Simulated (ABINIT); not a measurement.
AlPO4 (I-4), treated twice.

The structure is tetragonal, space group I-4 (No. 82). The conventional cell has a = 5.021 Å, b = 5.021 Å, c = 7.378 Å, α = 90.00°, β = 90.00°, γ = 90.00°. Nearest to Al lie 4 O at 1.73 Å. Nearest to P lie 4 O at 1.52 Å. Nearest to O lie 1 P at 1.52 Å and 1 Al at 1.73 Å. Farther neighbours and most contacts between anions are not listed.

```
Al P O
1.0
    -2.51036    2.51036    3.68908
     2.51036   -2.51036    3.68908
     2.51036    2.51036   -3.68908
Al P O
1 1 4
Direct
  0.00000 0.00000 0.00000
  0.75000 0.25000 0.50000
  0.96198 0.59811 0.82492
  0.86295 0.03802 0.63613
  0.77319 0.13705 0.17508
  0.40189 0.22681 0.36387
```

The cell and positions are those that the Materials Project relaxed with its own functionals (PBE, PBE+U or r2SCAN), kept fixed.

The first (ABINIT, G0W0 on LDA, norm-conserving files, 4×4×4 mesh, 57 bands, screening to 50.3 eV, Godby-Needs plasmon pole) moved the gap on the mesh from 5.67 eV to 9.00 eV.

Q: What gap does the second give (ABINIT, G0W0 on LDA, norm-conserving files, 4×4×4 mesh, 245 bands, screening to 157 eV, Godby-Needs plasmon pole)?

8.94 eV, that is −0.05 eV from the first. More bands and a higher cutoff deepen the correlation part, unequally for the two edges.

Wall times in the study that this comes from, which may hold more runs than are used here (ABINIT, LDA, AlPO4, 6 atoms, cutoff 36 Ha), all on 8 MPI ranks of Arm Neoverse V2, shared host:

| run | k-mesh | bands | screening cutoff | frequencies | wall time |
| --- | --- | --- | --- | --- | --- |
| SCF | 6×6×6 | – | – | – | 39 s |
| states at fixed density | 4×4×4 | 382 | – | – | 4.5 min |
| screening | 4×4×4 | 57 | 1.9 Ha | plasmon pole | 44 s |
| G0W0 self-energy | 4×4×4 | 57 | 1.9 Ha | plasmon pole | 13 s |
| screening | 4×4×4 | 245 | 5.8 Ha | plasmon pole | 8.7 min |
| G0W0 self-energy | 4×4×4 | 245 | 5.8 Ha | plasmon pole | 85 s |

Each time is that of one step. Some steps read the files of earlier runs, which need not all be listed here.

[Paths, hosts, dates, memory and timing lines, banners, echoed tables and standing remarks are left out of the program output.]

[Logs are printed without paths, hosts, clocks, repeated set-up lines and the standing remarks that a program may print on its own settings, such as how far it seeks lower states.]

[Runs of the session that timed out or met a known fault of the program may be left out.]

[Hosts, paths, dates, database ids (printed as entryN), source tags and the programs' standing remarks are cut or masked in the printed files.]

[G0W0 gaps are taken among the corrected bands and points alone; a level outside them can change the order at an edge.]

[Where the unnamed code stands beside ABINIT at settings called matched, ABINIT's density can come from a denser mesh and the files from another edition; pairs whose starting gaps differed by over 0.03 eV were left out, so agreement reads better than it is.]
